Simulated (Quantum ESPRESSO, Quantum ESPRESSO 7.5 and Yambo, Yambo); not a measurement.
# AlP (F-43m): G0W0 with Yambo, start to end

Wanted: ground state, empty states, screening and self-energy for AlP (F-43m).

Method: PBE and many-body steps on it, plane waves, in Quantum ESPRESSO 7.5 and Yambo 5.3.0.

## Step 1: Starting point

Symmetry: F-43m, No. 216, cubic system. The conventional cell has a = 5.473 Å, b = 5.473 Å, c = 5.473 Å, α = 90.00°, β = 90.00°, γ = 90.00°. Nearest to Al lie 4 P at 2.37 Å. P has 4 Al at 2.37 Å nearest. Farther neighbours are not listed.

The cell and positions are those that the Materials Project relaxed with its own functionals (PBE, PBE+U or r2SCAN), kept fixed.

## Step 2: Ground state

This step: Quantum ESPRESSO 7.5; DFT, PBE, plane waves, norm-conserving pseudopotentials.

The ground-state density comes first.

File pw.in:

```
&control
  calculation = 'scf'
  prefix = 'x'
  outdir = 'o'
  pseudo_dir = 'pseudo'
/
&system
  ibrav = 0
  nat = 2
  ntyp = 2
  ecutwfc = 36.0
  nbnd = 9
  force_symmorphic = .true.
/
&electrons
  conv_thr = 1e-10
  electron_maxstep = 80
  mixing_beta = 0.5
/
ATOMIC_SPECIES
  Al 26.982 Al.upf
  P 30.974 P.upf
CELL_PARAMETERS angstrom
  -0.0000000000 2.7364837130 2.7364837130
  2.7364837130 -0.0000000000 2.7364837130
  2.7364837130 2.7364837130 -0.0000000000
ATOMIC_POSITIONS crystal
  Al 0.0000000000 0.0000000000 0.0000000000
  P 0.7500000000 0.7500000000 0.7500000000
K_POINTS automatic
  6 6 6 0 0 0
```

Run with:

```console
$ OMP_NUM_THREADS=1 mpirun -n 4 pw.x -nk 4 -in pw.in > pw.out
```

Log:

```text
Program PWSCF v.7.5 starts

     This program is part of the open-source Quantum ESPRESSO suite
     for quantum simulation of materials; please cite
         "P. Giannozzi et al., J. Phys.:Condens. Matter 21 395502 (2009);
         "P. Giannozzi et al., J. Phys.:Condens. Matter 29 465901 (2017);
         "P. Giannozzi et al., J. Chem. Phys. 152 154105 (2020);
     in publications or presentations arising from this work. More details at
     Message from routine setup:
     using ibrav=0 with symmetry is DISCOURAGED, use correct ibrav instead

     G-vector sticks info

     bravais-lattice index     =            0
     lattice parameter (alat)  =       7.3132  a.u.
     unit-cell volume          =     276.5701 (a.u.)^3
     number of atoms/cell      =            2
     number of atomic types    =            2
     number of electrons       =         8.00
     number of Kohn-Sham states=            9
     kinetic-energy cutoff     =      36.0000  Ry
     charge density cutoff     =     144.0000  Ry
     scf convergence threshold =      1.0E-10
     mixing beta               =       0.5000
     number of iterations used =            8  plain     mixing
     Exchange-correlation= PBE
                           (   1   4   3   4   0   0   0)

     celldm(1)=   7.313188  celldm(2)=   0.000000  celldm(3)=   0.000000
     celldm(4)=   0.000000  celldm(5)=   0.000000  celldm(6)=   0.000000

     crystal axes: (cart. coord. in units of alat)
               a(1) = (  -0.000000   0.707107   0.707107 )
               a(2) = (   0.707107  -0.000000   0.707107 )
               a(3) = (   0.707107   0.707107  -0.000000 )

     reciprocal axes: (cart. coord. in units 2 pi/alat)
               b(1) = ( -0.707107  0.707107  0.707107 )
               b(2) = (  0.707107 -0.707107  0.707107 )
               b(3) = (  0.707107  0.707107 -0.707107 )
     Pseudo is Norm-conserving + core correction, Zval =  3.0
     Generated using ONCVPSP code by D. R. Hamann
     Using radial grid of 1876 points,  6 beta functions with:
     Pseudo is Norm-conserving + core correction, Zval =  5.0
     Generated using ONCVPSP code by D. R. Hamann
     Using radial grid of 1298 points,  6 beta functions with:
     Al                3.00    26.98200     Al( 1.00)
     P                 5.00    30.97400     P ( 1.00)

     24 Sym. Ops. (no inversion) found

   Cartesian axes

     site n.     atom                  positions (alat units)
         1        Al     tau(   1) = (   0.0000000   0.0000000   0.0000000  )
         2        P      tau(   2) = (   1.0606602   1.0606602   1.0606602  )

     number of k points=    16
                       cart. coord. in units 2pi/alat
        k(    1) = (   0.0000000   0.0000000   0.0000000), wk =   0.0092593
        k(    2) = (   0.1178511   0.1178511  -0.1178511), wk =   0.0740741
        k(    3) = (   0.2357023   0.2357023  -0.2357023), wk =   0.0740741
        k(    4) = (  -0.3535534  -0.3535534   0.3535534), wk =   0.0370370
        k(    5) = (   0.2357023   0.0000000  -0.0000000), wk =   0.0555556
        k(    6) = (   0.3535534   0.1178511  -0.1178511), wk =   0.2222222
        k(    7) = (  -0.2357023  -0.4714045   0.4714045), wk =   0.2222222
        k(    8) = (  -0.1178511  -0.3535534   0.3535534), wk =   0.2222222
        k(    9) = (   0.0000000  -0.2357023   0.2357023), wk =   0.1111111
        k(   10) = (   0.4714045   0.0000000  -0.0000000), wk =   0.0555556
     [... 4 further rows ...]
        k(   15) = (  -0.1178511  -0.3535534   0.5892557), wk =   0.2222222
        k(   16) = (  -0.7071068   0.2357023   0.0000000), wk =   0.1111111

     Dense  grid:     7991 G-vectors     FFT dimensions: (  27,  27,  27)

     Initial potential from superposition of free atoms

     starting charge       7.9974, renormalised to       8.0000
     Starting wfcs are    8 randomized atomic wfcs +    1 random wfcs

     per-process dynamical memory:     9.4 Mb

     Self-consistent Calculation

     iteration #  1     ecut=    36.00 Ry     beta= 0.50

     total energy              =     -18.56279298 Ry
     estimated scf accuracy    <       0.09370174 Ry

     iteration #  2     ecut=    36.00 Ry     beta= 0.50

     total energy              =     -18.57622148 Ry
     estimated scf accuracy    <       0.00748454 Ry

     iteration #  3     ecut=    36.00 Ry     beta= 0.50

     total energy              =     -18.57656449 Ry
     estimated scf accuracy    <       0.00136818 Ry

     iteration #  4     ecut=    36.00 Ry     beta= 0.50

     total energy              =     -18.57665046 Ry
     estimated scf accuracy    <       0.00001074 Ry

     iteration #  5     ecut=    36.00 Ry     beta= 0.50

     total energy              =     -18.57665979 Ry
     estimated scf accuracy    <       0.00000107 Ry

     iteration #  6     ecut=    36.00 Ry     beta= 0.50

     total energy              =     -18.57666005 Ry
     estimated scf accuracy    <       0.00000003 Ry

     iteration #  7     ecut=    36.00 Ry     beta= 0.50

     total energy              =     -18.57666007 Ry
     estimated scf accuracy    <       0.00000001 Ry

     iteration #  8     ecut=    36.00 Ry     beta= 0.50

     total energy              =     -18.57666007 Ry
     estimated scf accuracy    <          1.9E-10 Ry

     iteration #  9     ecut=    36.00 Ry     beta= 0.50

     End of self-consistent calculation

          k = 0.0000 0.0000 0.0000 (   965 PWs)   bands (ev):

    -6.5001   4.9687   4.9687   4.9687   8.1917   9.5167   9.5167   9.5167
    13.7753

          k = 0.1179 0.1179-0.1179 (   989 PWs)   bands (ev):

    -6.1996   3.1005   4.7276   4.7276   8.5508   9.9475   9.9475  10.5828
    13.1444

          k = 0.2357 0.2357-0.2357 (  1008 PWs)   bands (ev):

    -5.4184   0.6504   4.3578   4.3578   7.9875  10.0048  10.0048  12.8550
    14.0666

          k =-0.3536-0.3536 0.3536 (  1008 PWs)   bands (ev):

     [... further k-points ...]

     highest occupied, lowest unoccupied level (ev):     4.9687    6.5562

!    total energy              =     -18.57666007 Ry
     estimated scf accuracy    <          2.1E-12 Ry

     The total energy is the sum of the following terms:
     one-electron contribution =       3.26078380 Ry
     hartree contribution      =       1.85650744 Ry
     xc contribution           =      -6.29535676 Ry
     ewald contribution        =     -17.39859456 Ry

     convergence has been achieved in   9 iterations

     XML data file, charge density, pseudopotentials, collected wavefunctions

=------------------------------------------------------------------------------=
   JOB DONE.
=------------------------------------------------------------------------------=
```

It took 1.5 s on 4 MPI ranks of Arm Neoverse V1, shared host; peak memory 0.05 GiB.

This step gave:

```
total energy               : -252.7483 eV
gap                        : 1.587 eV
k of the valence top       : 0, 0, 0
k of the conduction bottom : 0, -0.5, -0.5
least direct gap           : 3.223 eV
```

The gap is indirect, with the least direct gap 1.64 eV higher.

## Step 3: Bands along the symmetry lines

Levels along a band path, at the cheap level, show where the edges lie and whether the meshes to come will hold them.

File pw.in:

```
&control
  calculation = 'bands'
  prefix = 'x'
  outdir = 'o'
  pseudo_dir = 'pseudo'
/
&system
  ibrav = 0
  nat = 2
  ntyp = 2
  ecutwfc = 36.0
  nbnd = 10
  force_symmorphic = .true.
/
&electrons
  conv_thr = 1e-9
  electron_maxstep = 80
  diago_full_acc = .true.
  diago_thr_init = 5e-6
/
ATOMIC_SPECIES
  Al 26.982 Al.upf
  P 30.974 P.upf
CELL_PARAMETERS angstrom
  -0.0000000000 2.7364837130 2.7364837130
  2.7364837130 -0.0000000000 2.7364837130
  2.7364837130 2.7364837130 -0.0000000000
ATOMIC_POSITIONS crystal
  Al 0.0000000000 0.0000000000 0.0000000000
  P 0.7500000000 0.7500000000 0.7500000000
K_POINTS crystal
  50
  0.00000000 0.00000000 0.00000000 1
  -0.06250000 -0.06250000 0.00000000 1
  -0.12500000 -0.12500000 0.00000000 1
  -0.18750000 -0.18750000 0.00000000 1
  -0.25000000 -0.25000000 0.00000000 1
  -0.31250000 -0.31250000 0.00000000 1
  -0.37500000 -0.37500000 0.00000000 1
  -0.43750000 -0.43750000 0.00000000 1
  -0.50000000 -0.50000000 0.00000000 1
  -0.48437500 -0.48437500 0.03125000 1
  -0.46875000 -0.46875000 0.06250000 1
  -0.45312500 -0.45312500 0.09375000 1
  -0.43750000 -0.43750000 0.12500000 1
  -0.42187500 -0.42187500 0.15625000 1
  -0.40625000 -0.40625000 0.18750000 1
  -0.39062500 -0.39062500 0.21875000 1
  -0.37500000 -0.37500000 0.25000000 1
  -0.37500000 0.00000000 0.37500000 1
  -0.32812500 0.00000000 0.32812500 1
  -0.28125000 0.00000000 0.28125000 1
  -0.23437500 0.00000000 0.23437500 1
  -0.18750000 0.00000000 0.18750000 1
  -0.14062500 0.00000000 0.14062500 1
  -0.09375000 0.00000000 0.09375000 1
  -0.04687500 0.00000000 0.04687500 1
  0.00000000 0.00000000 0.00000000 1
  0.00000000 0.00000000 0.06250000 1
  0.00000000 0.00000000 0.12500000 1
  0.00000000 0.00000000 0.18750000 1
  0.00000000 0.00000000 0.25000000 1
  0.00000000 0.00000000 0.31250000 1
  0.00000000 0.00000000 0.37500000 1
  0.00000000 0.00000000 0.43750000 1
  0.00000000 0.00000000 0.50000000 1
  -0.06250000 -0.03125000 0.46875000 1
  -0.12500000 -0.06250000 0.43750000 1
  -0.18750000 -0.09375000 0.40625000 1
  -0.25000000 -0.12500000 0.37500000 1
  -0.31250000 -0.15625000 0.34375000 1
  -0.37500000 -0.18750000 0.31250000 1
  -0.43750000 -0.21875000 0.28125000 1
  -0.50000000 -0.25000000 0.25000000 1
  -0.50000000 -0.28125000 0.21875000 1
  -0.50000000 -0.31250000 0.18750000 1
  -0.50000000 -0.34375000 0.15625000 1
  -0.50000000 -0.37500000 0.12500000 1
  -0.50000000 -0.40625000 0.09375000 1
  -0.50000000 -0.43750000 0.06250000 1
  -0.50000000 -0.46875000 0.03125000 1
  -0.50000000 -0.50000000 0.00000000 1
```

Log:

```text
[banner, memory and clock lines left out]
Program PWSCF v.7.5 starts

     Atomic positions and unit cell read from directory:
     o/x.save/

     Message from routine setup:
     using ibrav=0 with symmetry is DISCOURAGED, use correct ibrav instead

     G-vector sticks info

     bravais-lattice index     =            0
     lattice parameter (alat)  =       7.3132  a.u.
     unit-cell volume          =     276.5701 (a.u.)^3
     number of atoms/cell      =            2
     number of atomic types    =            2
     number of electrons       =         8.00
     number of Kohn-Sham states=           10
     kinetic-energy cutoff     =      36.0000  Ry
     charge density cutoff     =     144.0000  Ry
     Exchange-correlation= PBE
                           (   1   4   3   4   0   0   0)

     celldm(1)=   7.313188  celldm(2)=   0.000000  celldm(3)=   0.000000
     celldm(4)=   0.000000  celldm(5)=   0.000000  celldm(6)=   0.000000

     crystal axes: (cart. coord. in units of alat)
               a(1) = (  -0.000000   0.707107   0.707107 )
               a(2) = (   0.707107  -0.000000   0.707107 )
               a(3) = (   0.707107   0.707107  -0.000000 )

     reciprocal axes: (cart. coord. in units 2 pi/alat)
               b(1) = ( -0.707107  0.707107  0.707107 )
               b(2) = (  0.707107 -0.707107  0.707107 )
               b(3) = (  0.707107  0.707107 -0.707107 )
     Pseudo is Norm-conserving + core correction, Zval =  3.0
     Generated using ONCVPSP code by D. R. Hamann
     Using radial grid of 1876 points,  6 beta functions with:
     Pseudo is Norm-conserving + core correction, Zval =  5.0
     Generated using ONCVPSP code by D. R. Hamann
     Using radial grid of 1298 points,  6 beta functions with:
     Al                3.00    26.98200     Al( 1.00)
     P                 5.00    30.97400     P ( 1.00)

     24 Sym. Ops. (no inversion) found

   Cartesian axes

     site n.     atom                  positions (alat units)
         1        Al     tau(   1) = (   0.0000000   0.0000000   0.0000000  )
         2        P      tau(   2) = (   1.0606602   1.0606602   1.0606602  )

     number of k points=    50
                       cart. coord. in units 2pi/alat
        k(    1) = (   0.0000000   0.0000000   0.0000000), wk =   0.0400000
        k(    2) = (   0.0000000   0.0000000  -0.0883883), wk =   0.0400000
        k(    3) = (   0.0000000   0.0000000  -0.1767767), wk =   0.0400000
[...]
[... 38 further rows ...]
        k(   49) = (   0.0441942  -0.0000000  -0.7071068), wk =   0.0400000
        k(   50) = (   0.0000000   0.0000000  -0.7071068), wk =   0.0400000

     Dense  grid:     7991 G-vectors     FFT dimensions: (  27,  27,  27)

     The potential is recalculated from file :
     o/x.save/charge-density

     Starting wfcs are    8 randomized atomic wfcs +    2 random wfcs

     Band Structure Calculation

     End of band structure calculation

          k = 0.0000 0.0000 0.0000 (   965 PWs)   bands (ev):

    -6.5001   4.9687   4.9687   4.9687   8.1917   9.5167   9.5167   9.5167
    13.7753  13.7753

          k = 0.0000 0.0000-0.0884 (   978 PWs)   bands (ev):

    -6.4425   4.6179   4.8342   4.8342   8.5624   9.3417   9.7295   9.7295
    13.2835  13.8485

          k = 0.0000 0.0000-0.1768 (   986 PWs)   bands (ev):

    -6.2719   3.8529   4.5001   4.5001   8.9065   9.2948  10.2969  10.2969
    12.3922  14.0680

          k =-0.0000 0.0000-0.2652 (   990 PWs)   bands (ev):

[...]
k = 0.0000 0.0000-0.3536 (   998 PWs)   bands (ev):

[...]
k = 0.0000-0.0000-0.4419 (  1018 PWs)   bands (ev):

[...]
k =-0.0000 0.0000-0.5303 (  1018 PWs)   bands (ev):

[...]
k = 0.0000-0.0000-0.6187 (  1006 PWs)   bands (ev):

[...]
k = 0.5303-0.0000-0.5303 (  1011 PWs)   bands (ev):

[...]
k = 0.0000 0.0000 0.0000 (   965 PWs)   bands (ev):

[...]
k = 0.1326 0.0000-0.7071 (  1008 PWs)   bands (ev):

[...]
k = 0.0884-0.0000-0.7071 (  1006 PWs)   bands (ev):

[...]
k = 0.0442-0.0000-0.7071 (  1004 PWs)   bands (ev):

    -4.1828  -0.3048   2.8338   2.8432   6.6338   7.5197  15.6966  15.8966
    16.3716  16.9180

          k = 0.0000 0.0000-0.7071 (   998 PWs)   bands (ev):

    -4.1846  -0.3160   2.8780   2.8780   6.5562   7.4406  15.9611  15.9612
    16.9302  16.9832

     XML data file, pseudopotentials, collected wavefunctions
```

The job ended after 1.8 s (4 MPI ranks; peak memory 0.05 GiB).

This step gave:

* gap: 1.587 eV
* k of the valence top: 0, 0, 0
* k of the conduction bottom: -0.5, -0.5, 0
* least direct gap: 3.223 eV

The gap is 1.587 eV, as in the run before at this level.

The electronic bands at the labelled points (eV, zero at the top of the highest filled band; v1 is the highest filled band, c1 the lowest empty one):

```
    point      v4     v3     v2     v1    c1    c2     c3     c4
        Γ  -11.47   0.00   0.00   0.00  3.22  4.55   4.55   4.55
  halfway  -10.59  -2.89  -1.28  -1.28  2.86  4.07   7.05   7.05
        X   -9.15  -5.28  -2.09  -2.09  1.59  2.47  10.99  10.99
  halfway   -9.14  -5.20  -2.66  -2.00  1.96  3.20   9.91  10.24
        U   -9.18  -5.00  -3.39  -1.72  2.44  5.10   8.42   8.69
jump to K   -9.18  -5.00  -3.39  -1.72  2.44  5.10   8.42   8.69
  halfway  -10.51  -3.42  -1.93  -0.42  4.26  5.24   5.48   6.16
        Γ  -11.47   0.00   0.00   0.00  3.22  4.55   4.55   4.55
  halfway  -10.82  -3.16  -0.44  -0.44  3.29  5.13   5.13   6.88
        L   -9.81  -5.50  -0.76  -0.76  2.78  4.81   4.81   8.25
  halfway   -9.50  -5.14  -2.58  -1.47  3.94  4.52   6.86   7.67
        W   -9.10  -4.90  -3.15  -2.79  4.32  5.90   6.14   6.35
  halfway   -9.13  -5.12  -2.63  -2.49  2.66  3.58   8.61   8.98
        X   -9.15  -5.28  -2.09  -2.09  1.59  2.47  10.99  10.99
```

The electronic bands as a text plot (rows in eV, shown from -8.0 to 7.1 only):

```
    6.8 |    +++            ++              +         ++++ +
    6.2 |    +             +  +++++        +         +   ++
    5.6 |  ++                 +++  ++               +    + +
    4.9 | +  +            +     ++++++  ++++++++++++   ++   +
    4.3 |++++ ++         +      +++++++++           ++++++++
    3.7 | ++++  ++      +   ++++     +  ++++        +++     ++
    3.0 |+    ++  +    +   +          ++    ++++++++          ++
    2.4 |       ++ ++++  ++                                  ++ +
    1.8 |         +++++++                                      ++
    1.1 |
    0.5 |
   -0.1 |**                     ************
   -0.7 |  ***                **   ***      *********
   -1.4 |  ** ****         ***   ****    **         ***
   -2.0 |    *    *********     *          *         * **      **
   -2.6 |     **       **     ** **                   *  ******
   -3.3 |                *****  *           *          ******
   -3.9 |       **            **             **
   -4.5 |         *         **                 *
   -5.2 |          *********                    * ***************
   -5.8 |                                        *
   -6.4 |
   -7.1 |
   -7.7 |
         Γ           X  U|K            Γ         L        W     X
```

[end of part 1 of 3]

[Paths, hosts, dates, memory and timing lines, banners, echoed tables and standing remarks are left out of the program output.]

[Logs are printed without paths, hosts, clocks, repeated set-up lines and the standing remarks that a program may print on its own settings, such as how far it seeks lower states.]

[Runs of the session that timed out or met a known fault of the program may be left out.]

[Hosts, paths, dates, database ids (printed as entryN), source tags and the programs' standing remarks are cut or masked in the printed files.]
